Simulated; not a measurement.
## The hydrogen interstitial H_i (8-fold void) in SiO2 (P3_121) at charge +1

How does the lattice of SiO2 (P3_121) respond to H_i (8-fold void) at charge +1, and which states lie at the filling edge? The model is a cell of 72 host atoms with 1 H put in.

Main program and level: unnamed code; plane-wave PAW DFT, r2SCAN and PBEsol; relaxation and single points of a defect supercell at fixed charge in a uniform background.

Most raw output is cut from this account.

### Step 1. The structure

The cell holds 73 atoms: 24 Si, 48 O and 1 H. Cell: a = 9.842 Å, b = 9.842 Å, c = 10.833 Å, α = 90.0°, β = 90.0°, γ = 120.0°. It derives from SiO2 (space group P3_121). Nearest the centre at fractional (1.000, 0.173, 0.083): H73 at 0.00 Å, O54 at 2.26 Å, O6 at 2.26 Å, O59 at 2.27 Å, O7 at 2.27 Å, O13 at 2.39 Å, O44 at 2.39 Å, Si1 at 2.47 Å. The cell carries charge +1.

Known beforehand: the electronic dielectric constant, (2.49, 2.49, 2.52), and the static one, (4.62, 4.62, 4.85), from a response run on this crystal (DFPT, PBEsol) at that run's own cell.

The cell's shortest repeat is 9.8 Å.

### Step 2. Relaxation, r2SCAN

Random displacements of about 0.05 Å break the site symmetry at the start, so that the relaxation can reach a distorted minimum if there is one. Forces are taken at one point at (¼, ¼, ¼). The cell holds 1 electron fewer than the neutral one, with a uniform background that keeps it neutral on the whole.

The input, qp1.relax/input.yaml:

```yaml
crystal:
  lattice:
    - [9.84193665, 0.0, 0.0]
    - [-4.92096833, 8.52336716, 0.0]
    - [0.0, 0.0, 10.83277953]
  atoms:
    - { symbol: Si, position: [0.26550371, 0.26550371, 0.0] }
    - { symbol: Si, position: [0.0, 0.23449629, 0.33333333] }
    - { symbol: Si, position: [0.23449629, 0.0, 0.16666667] }
    - { symbol: O, position: [0.13450311, 0.20661616, 0.39230571] }
    - { symbol: O, position: [0.29338384, 0.42788695, 0.05897237] }
    - { symbol: O, position: [0.07211305, 0.36549689, 0.22563904] }
    - { symbol: O, position: [0.20661616, 0.13450311, 0.10769429] }
    - { symbol: O, position: [0.36549689, 0.07211305, 0.27436096] }
    - { symbol: O, position: [0.42788695, 0.29338384, 0.44102763] }
    - { symbol: Si, position: [0.26550371, 0.26550371, 0.5] }
    - { symbol: Si, position: [0.0, 0.23449629, 0.83333333] }
    - { symbol: Si, position: [0.23449629, 0.0, 0.66666667] }
    - { symbol: O, position: [0.13450311, 0.20661616, 0.89230571] }
    - { symbol: O, position: [0.29338384, 0.42788695, 0.55897237] }
    - { symbol: O, position: [0.07211305, 0.36549689, 0.72563904] }
    - { symbol: O, position: [0.20661616, 0.13450311, 0.60769429] }
    - { symbol: O, position: [0.36549689, 0.07211305, 0.77436096] }
    - { symbol: O, position: [0.42788695, 0.29338384, 0.94102763] }
    - { symbol: Si, position: [0.26550371, 0.76550371, 0.0] }
    - { symbol: Si, position: [0.0, 0.73449629, 0.33333333] }
    - { symbol: Si, position: [0.23449629, 0.5, 0.16666667] }
    - { symbol: O, position: [0.13450311, 0.70661616, 0.39230571] }
    - { symbol: O, position: [0.29338384, 0.92788695, 0.05897237] }
    - { symbol: O, position: [0.07211305, 0.86549689, 0.22563904] }
    - { symbol: O, position: [0.20661616, 0.63450311, 0.10769429] }
    - { symbol: O, position: [0.36549689, 0.57211305, 0.27436096] }
    - { symbol: O, position: [0.42788695, 0.79338384, 0.44102763] }
    - { symbol: Si, position: [0.26550371, 0.76550371, 0.5] }
    - { symbol: Si, position: [0.0, 0.73449629, 0.83333333] }
    - { symbol: Si, position: [0.23449629, 0.5, 0.66666667] }
    - { symbol: O, position: [0.13450311, 0.70661616, 0.89230571] }
    - { symbol: O, position: [0.29338384, 0.92788695, 0.55897237] }
    - { symbol: O, position: [0.07211305, 0.86549689, 0.72563904] }
    - { symbol: O, position: [0.20661616, 0.63450311, 0.60769429] }
    - { symbol: O, position: [0.36549689, 0.57211305, 0.77436096] }
    - { symbol: O, position: [0.42788695, 0.79338384, 0.94102763] }
    - { symbol: Si, position: [0.76550371, 0.26550371, 0.0] }
    - { symbol: Si, position: [0.5, 0.23449629, 0.33333333] }
    - { symbol: Si, position: [0.73449629, 0.0, 0.16666667] }
    - { symbol: O, position: [0.63450311, 0.20661616, 0.39230571] }
    - { symbol: O, position: [0.79338384, 0.42788695, 0.05897237] }
    - { symbol: O, position: [0.57211305, 0.36549689, 0.22563904] }
    - { symbol: O, position: [0.70661616, 0.13450311, 0.10769429] }
    - { symbol: O, position: [0.86549689, 0.07211305, 0.27436096] }
    - { symbol: O, position: [0.92788695, 0.29338384, 0.44102763] }
    - { symbol: Si, position: [0.76550371, 0.26550371, 0.5] }
    - { symbol: Si, position: [0.5, 0.23449629, 0.83333333] }
    - { symbol: Si, position: [0.73449629, 0.0, 0.66666667] }
    - { symbol: O, position: [0.63450311, 0.20661616, 0.89230571] }
    - { symbol: O, position: [0.79338384, 0.42788695, 0.55897237] }
    - { symbol: O, position: [0.57211305, 0.36549689, 0.72563904] }
    - { symbol: O, position: [0.70661616, 0.13450311, 0.60769429] }
    - { symbol: O, position: [0.86549689, 0.07211305, 0.77436096] }
    - { symbol: O, position: [0.92788695, 0.29338384, 0.94102763] }
    - { symbol: Si, position: [0.76550371, 0.76550371, 0.0] }
    - { symbol: Si, position: [0.5, 0.73449629, 0.33333333] }
    - { symbol: Si, position: [0.73449629, 0.5, 0.16666667] }
    - { symbol: O, position: [0.63450311, 0.70661616, 0.39230571] }
    - { symbol: O, position: [0.79338384, 0.92788695, 0.05897237] }
    - { symbol: O, position: [0.57211305, 0.86549689, 0.22563904] }
    - { symbol: O, position: [0.70661616, 0.63450311, 0.10769429] }
    - { symbol: O, position: [0.86549689, 0.57211305, 0.27436096] }
    - { symbol: O, position: [0.92788695, 0.79338384, 0.44102763] }
    - { symbol: Si, position: [0.76550371, 0.76550371, 0.5] }
    - { symbol: Si, position: [0.5, 0.73449629, 0.83333333] }
    - { symbol: Si, position: [0.73449629, 0.5, 0.66666667] }
    - { symbol: O, position: [0.63450311, 0.70661616, 0.89230571] }
    - { symbol: O, position: [0.79338384, 0.92788695, 0.55897237] }
    - { symbol: O, position: [0.57211305, 0.86549689, 0.72563904] }
    - { symbol: O, position: [0.70661616, 0.63450311, 0.60769429] }
    - { symbol: O, position: [0.86549689, 0.57211305, 0.77436096] }
    - { symbol: O, position: [0.92788695, 0.79338384, 0.94102763] }
    - { symbol: H, position: [1.0, 0.173454, 0.083333] }
  host:
    repeats: [2, 2, 2]
    atoms:
      - { symbol: Si, position: [0.53100741, 0.53100741, 0.0] }
      - { symbol: Si, position: [0.0, 0.46899259, 0.66666667] }
      # ... 7 more atoms of the perfect host
total_charge: 1
basis:
  ecutwfc: 500
  xc_grid: 2
hamiltonian:
  xc: r2scan
kpoints:
  mp_grid: { grid: [1, 1, 1], shift: [0.25, 0.25, 0.25] }
scf:
  occupations: { method: fixed }
  max_iter: 80
output:
  forces: true
  charged_corrections:
    epsilon: [2.49, 2.49, 2.52]
    static_epsilon: [4.62, 4.62, 4.85]
    defect_position: [1.0, 0.173454, 0.083333]
relax:
  f_tol: 0.02
  max_steps: 80
  random_displacement: { amplitude: 0.05, seed: 4833 }
checkpoint:
  write: "../qp1.relax.run"
  compress: false
  write_wavefunctions: true
  write_every: 100000
```

Launch:

```
dft run input.yaml --threads 4 --pin off --max-ram 7536MiB --backend cpu --events-out ev --progress --plain --runs-dir out
```

Run time: 3.5 min. Hardware: 4 threads of Arm Neoverse V2, shared host; peak memory 2.1 GiB.

The steps of the relaxation:

```
step  energy less that of the first step (eV)  largest force component (eV/Å)
   1                                   0.0000                          3.9819
   2                                  -2.0403                          2.8957
   3                                  -3.6966                          1.5294
   4                                  -4.3832                          2.1001
   5                                  -5.4848                          2.7528
   6                                  -6.6720                          0.7232
   7                                  -6.9166                          0.6767
   8                                  -7.0463                          0.4247
   9                                  -7.0796                          0.2628
  10                                  -7.0955                          0.2824
  11                                  -7.1003                          0.1128
  12                                  -7.1010                          0.0907
  13                                  -7.1018                          0.0633
  14                                  -7.1021                          0.0233
  15                                  -7.1022                          0.0035
```

The atoms that moved most (Å, from the sites as typed, ahead of the random displacement, the mean shift of all atoms taken out):

```
atom      dx      dy      dz  length
 H73  -0.737   1.211  -0.551   1.521
  O6   0.055  -0.108  -0.174   0.212
 O54   0.055  -0.072   0.187   0.207
Si37  -0.133  -0.104   0.066   0.181
 O43  -0.068  -0.124   0.005   0.141
 O45  -0.011   0.069  -0.113   0.133
 O15  -0.038   0.056   0.113   0.131
 O26   0.006  -0.086   0.093   0.126
```

The largest force component ends at 0.0035 eV/Å, within the tolerance of 0.02 eV/Å. The energy fell by 7.10 eV, counted from the randomly displaced start.

Neighbours of H73 at the end:

```
atom  distance (Å)
 O54         0.986
  O6         2.023
Si37         2.239
Si11         2.340
 O13         2.583
Si21         2.627
  O5         2.691
 O41         2.742
 O43         2.749
```

Among the atoms that came to bonding distance: O54–H73 0.99 Å (from 2.26).

### Step 3. Levels and charges at this geometry

The relaxed structure is kept and the sampling changed to a 2×2×2 shifted mesh. This run also reports how far each state near the gap is spread.

The sampling is now a 2×2×2 shifted mesh.

The input, qp1.point/input.yaml:

```yaml
crystal:
  checkpoint: "../qp1.relax.run"
  host: checkpoint
total_charge: 1
basis:
  ecutwfc: 500
  xc_grid: 2
hamiltonian:
  xc: r2scan
kpoints:
  mp_grid: { grid: [2, 2, 2], shift: [0.5, 0.5, 0.5] }
scf:
  occupations: { method: fermi_dirac, width: 0.01 }
  max_iter: 80
output:
  forces: true
  eigenvalues: true
  charged_corrections:
    epsilon: [2.49, 2.49, 2.52]
    static_epsilon: [4.62, 4.62, 4.85]
    defect_position: [1.0, 0.173454, 0.083333]
  eigenstates: { localisation: true }
  populations: true
  band_densities: [{ bands: [v1, v1] }, { bands: [c1, c1] }]
  write_density: true
  write_potential: true
  volumetric_format: npy
  elf: true
checkpoint:
  read: "../qp1.relax.run"
  write: "../qp1.point.run"
  compress: false
  write_wavefunctions: false
  write_every: 100000
```

It took 91 s on 4 threads; peak memory 5.3 GiB; 6 min of CPU time.

Under r2SCAN at a 2×2×2 shifted mesh the largest force component on this structure is 0.01 eV/Å.

States next to the filling edge at the first k-point, on the run's own zero (eigenstates.tsv). The participation number counts the atoms that a state is spread over, of 73; bands count from 0.

```
spin  band  energy (eV)  occupation  participation  largest share on  share
both   186        1.970        2.00           39.8               O23   0.05
both   187        1.992        2.00           33.7               O27   0.06
both   188        2.022        2.00           29.0               O32   0.07
both   189        2.049        2.00           32.4                O4   0.06
both   190        2.103        2.00           29.5               O50   0.07
both   191        2.123        2.00           27.0               O24   0.07
both   192        9.194        0.00           29.1               H73   0.12
both   193        9.881        0.00           46.8               H73   0.07
both   194       10.181        0.00           50.8               O18   0.04
both   195       10.377        0.00           53.9               O45   0.03
both   196       10.777        0.00           51.4               O27   0.04
```

Under r2SCAN at the first k-point of a 2×2×2 shifted mesh, the highest filled state is spread over 27 of 73 atoms, and the lowest empty one, 7.07 eV above it, is spread over 29 of 73 atoms.

Valence electrons by atom (Löwdin), nearest atoms first, with the excess over far atoms of the same element, which can also hold differences between inequivalent host sites (the log counts sites from 0):

```
atom  distance from the centre (Å)  electrons  excess
 H73                          1.52      0.569       -
  O6                          2.06      6.826   0.007
 O54                          2.07      6.665  -0.155
 O59                          2.30      6.823   0.004
  O7                          2.33      6.820   0.000
 O13                          2.35      6.814  -0.005
 O44                          2.41      6.818  -0.002
 Si1                          2.55      2.135   0.004
```

Smooth density of the highest filled band in the bc plane at fractional x = 0.000, through the centre, with atoms of Si and H within 0.45 Å of it.

Ten steps, logarithmic in the rise over the least value, from '_' (0.00 × 1e-2 Å⁻³) to '@' (2.80 × 1e-2 Å⁻³), each cell a mean:
```
__________________________________......==##@@@@##==..__
________________________________....::..::++####**==::__
________________________________......::__..::====--::__
__________________________________......__..::--::..____
____________________________....::--::..____..----::..__
______________..........____..::--==--::....--++**==::..
______________..::--::..______..::--::::::==******==::..
______________....::..__________........::==****==::..__
________________________________________..::----::..____
__________________________......____________..__________
__________________..______....__________..::----::..____
______________..::--::..______________..--++****==::..__
______....__..::==++==::..________......==##%%%%**==--..
____..::::....::==++==--..______..::::..--++**####**==::
__..::::--::......::--::..______..::::::__..::**##++--..
____........____........__________......____..::--::..__
__________________________________......__..--++++==::..
__________________::::..________....::..::====**##**==::
________________..====::..______........++##@@%%**++--..
________________..----::______________::++##@@%%**--..__
__________________....________________..--++****==::____
__________________________________________..::....______
________________________________________..--====--..____
______________________________________..--**##%%**==..__
```
Columns run along b (9.8 Å), rows up along c (10.8 Å). Atoms in or near the plane, at fractional coordinates: Si at (0.23, 0.33), Si at (0.23, 0.83), Si at (0.73, 0.33), Si at (0.73, 0.84), H at (0.31, 0.03).

Smooth density of the lowest empty band in the bc plane at fractional x = 0.000, through the centre, with atoms of Si and H within 0.45 Å of it.

Values in units of 1e-2 Å⁻³, 13 rows by 16 columns, each cell a mean:
```
0.2 0.3 0.5 0.6 0.4 1.1 0.1 0.4 0.3 0.2 0.1 0.1 0.0 0.1 0.0 0.1
0.2 0.3 0.6 0.9 1.6 1.0 0.5 0.4 0.2 0.1 0.1 0.1 0.1 0.0 0.1 0.2
0.3 0.3 0.6 0.5 0.6 0.5 0.2 0.2 0.2 0.1 0.1 0.1 0.0 0.0 0.1 0.2
0.2 0.3 0.4 0.4 0.1 0.3 0.0 0.1 0.1 0.1 0.1 0.1 0.0 0.0 0.0 0.1
0.1 0.2 0.3 0.3 0.2 0.1 0.2 0.1 0.1 0.1 0.1 0.1 0.1 0.0 0.1 0.1
0.1 0.2 0.3 0.3 0.2 0.2 0.2 0.1 0.1 0.1 0.1 0.1 0.1 0.1 0.1 0.1
0.1 0.1 0.2 0.2 0.1 0.0 0.0 0.1 0.1 0.1 0.1 0.1 0.0 0.0 0.0 0.1
0.1 0.1 0.1 0.1 0.0 0.1 0.0 0.1 0.1 0.1 0.1 0.1 0.0 0.0 0.0 0.1
0.1 0.1 0.2 0.1 0.3 0.4 0.2 0.2 0.1 0.1 0.1 0.1 0.1 0.1 0.1 0.1
0.1 0.1 0.2 0.2 0.2 0.2 0.1 0.2 0.2 0.1 0.1 0.1 0.0 0.0 0.0 0.1
0.2 0.2 0.4 0.3 0.3 0.5 0.1 0.3 0.2 0.2 0.1 0.1 0.0 0.0 0.0 0.1
0.2 0.4 0.8 1.4 2.3 2.8 1.6 0.8 0.4 0.2 0.2 0.2 0.1 0.1 0.1 0.1
0.2 0.4 0.9 1.5 3.3 4.9 1.7 0.8 0.4 0.3 0.2 0.2 0.1 0.0 0.1 0.1
```
Columns run along b (9.8 Å), rows up along c (10.8 Å). Atoms in or near the plane, at fractional coordinates: Si at (0.23, 0.33), Si at (0.23, 0.83), Si at (0.73, 0.33), Si at (0.73, 0.84), H at (0.31, 0.03).

ELF in the bc plane at fractional x = 0.000, through the centre, with atoms of Si and H within 0.45 Å of it. It is the smooth field of the valence electrons, not physical close to the nuclei.

Values, 13 rows by 16 columns, each cell a mean:
```
0.01 0.13 0.20 0.17 0.63 0.79 0.63 0.09 0.02 0.17 0.22 0.18 0.69 0.84 0.72 0.16
0.02 0.13 0.25 0.15 0.39 0.43 0.20 0.02 0.02 0.14 0.26 0.15 0.41 0.54 0.34 0.06
0.02 0.14 0.30 0.17 0.39 0.62 0.48 0.10 0.02 0.16 0.30 0.16 0.38 0.51 0.32 0.05
0.01 0.13 0.25 0.17 0.63 0.83 0.76 0.20 0.02 0.17 0.24 0.18 0.68 0.83 0.72 0.16
0.01 0.01 0.01 0.03 0.27 0.46 0.29 0.03 0.01 0.01 0.01 0.05 0.36 0.51 0.30 0.03
0.01 0.01 0.00 0.01 0.04 0.09 0.04 0.01 0.01 0.01 0.00 0.01 0.08 0.12 0.05 0.01
0.01 0.04 0.07 0.07 0.47 0.73 0.56 0.10 0.01 0.04 0.06 0.10 0.58 0.77 0.58 0.09
0.02 0.24 0.40 0.20 0.62 0.82 0.75 0.21 0.03 0.25 0.38 0.20 0.64 0.80 0.67 0.15
0.01 0.08 0.19 0.14 0.22 0.36 0.20 0.03 0.01 0.09 0.18 0.14 0.20 0.31 0.13 0.02
0.02 0.15 0.27 0.18 0.61 0.69 0.44 0.06 0.02 0.16 0.29 0.18 0.63 0.77 0.61 0.13
0.00 0.04 0.06 0.20 0.71 0.82 0.62 0.08 0.01 0.05 0.07 0.13 0.63 0.80 0.63 0.11
0.00 0.00 0.01 0.05 0.24 0.31 0.12 0.01 0.00 0.00 0.00 0.02 0.12 0.18 0.08 0.01
0.00 0.01 0.01 0.09 0.67 0.88 0.36 0.02 0.00 0.01 0.01 0.05 0.34 0.48 0.28 0.03
```
Columns run along b (9.8 Å), rows up along c (10.8 Å). Atoms in or near the plane, at fractional coordinates: Si at (0.23, 0.33), Si at (0.23, 0.83), Si at (0.73, 0.33), Si at (0.73, 0.84), H at (0.31, 0.03).

### Step 4. Single point on the relaxed structure, PBEsol

PBEsol on the same structure is run to see how far the result rests on the functional, though not on the errors that semilocal functionals share; the sampling changes too, to one point at (¼, ¼, ¼), so differences hold both changes.

The sampling is now one point at (¼, ¼, ¼).

The input, qp1.pbesol/input.yaml:

```yaml
crystal:
  checkpoint: "../qp1.relax.run"
  host: checkpoint
total_charge: 1
basis:
  ecutwfc: 420
  xc_grid: 2
hamiltonian:
  xc: pbesol
kpoints:
  mp_grid: { grid: [1, 1, 1], shift: [0.25, 0.25, 0.25] }
scf:
  occupations: { method: fermi_dirac, width: 0.01 }
  max_iter: 80
output:
  forces: true
  eigenvalues: true
  charged_corrections:
    epsilon: [2.49, 2.49, 2.52]
    static_epsilon: [4.62, 4.62, 4.85]
    defect_position: [1.0, 0.173454, 0.083333]
checkpoint:
  write: "../qp1.pbesol.run"
  compress: false
  write_wavefunctions: false
  write_every: 100000
```

Run time: 14 s. Hardware: 4 threads; peak memory 1.5 GiB; 54 s of CPU time.

Under PBEsol at one point at (¼, ¼, ¼) the largest force component on this structure is 0.52 eV/Å, so it isn't at rest in these settings. Filled and empty levels lie 6.29 eV apart, against 7.07 eV under r2SCAN at the same k-points.

From the caveats of place-levels on the r2SCAN run of this state at a 2×2×2 shifted mesh, each cut to its opening words:

- charge +1: it parts from the run at its places by a charge that spreads by about 2.5 Å along one vector (1.5 Å or more is wide), by its potential at epsilon [2.49, 2.49, [...]
- charge +1: its displacements don't fall off away from the defect: farther atoms stand 0.07 Å off the host's places

### Step 5. Outcome

| Quantity | Value |
| --- | --- |
| charge | +1 |
| total moment | none, the run has no spin polarisation |
| energy gained in the first finished relaxation of this state as set up | 7.10 eV, from the start as set up |
| largest displacement from the places given at the start (r2SCAN) | 1.52 Å |
| neighbours of H73 (r2SCAN) | O 0.99, O 2.02, Si 2.24, Si 2.34, O 2.58, Si 2.63 Å |
| highest filled state at the first k-point | spread over 27 of 73 atoms |
| lowest empty state at the first k-point | 7.07 eV above it, spread over 29 of 73 atoms |

In words: At charge +1 the cell relaxes by 7.10 eV from its start (a figure that depends in part on that start) in its first finished relaxation; after the last one (r2SCAN) atoms stand up to 1.52 Å from the places given at the start; at the first k-point the highest filled state is spread over 27 of 73 atoms and the lowest empty one lies 7.07 eV above it. place-levels (r2SCAN) holds charge +1 at 0 μB, and puts (+1/0) at 4.38 eV (no change of the lowest state) above the valence top, with a gap of 6.60 eV. The energy fell by 7.102 eV from the randomly displaced start; against the sites as typed, H73 ends farthest off, by 1.52 Å, once the mean shift is taken out. H73 ends 1.52 Å from where it was put, so the defect's name tells the start alone. Against a neutral run at the same places, place-levels reads the difference in charge as wide (2.49 Å where it is widest against the cell, wide from 1.48 Å); the carrier so read can be that of either run. Limits: r2SCAN makes the gap too small and tends to spread out bound carriers.

[Logs are printed without paths, hosts, clocks, repeated set-up lines and the standing remarks that a program may print on its own settings, such as how far it seeks lower states.]

[Hosts, paths, dates, database ids (printed as entryN), source tags and the programs' standing remarks are cut or masked in the printed files.]

[A defect's name tells the site on which it was built; relaxed atoms can leave that site.]

[For some hosts the program warned that the k-mesh of the response run may be too coarse for force constants and the static dielectric constant; such warnings are not shown here.]
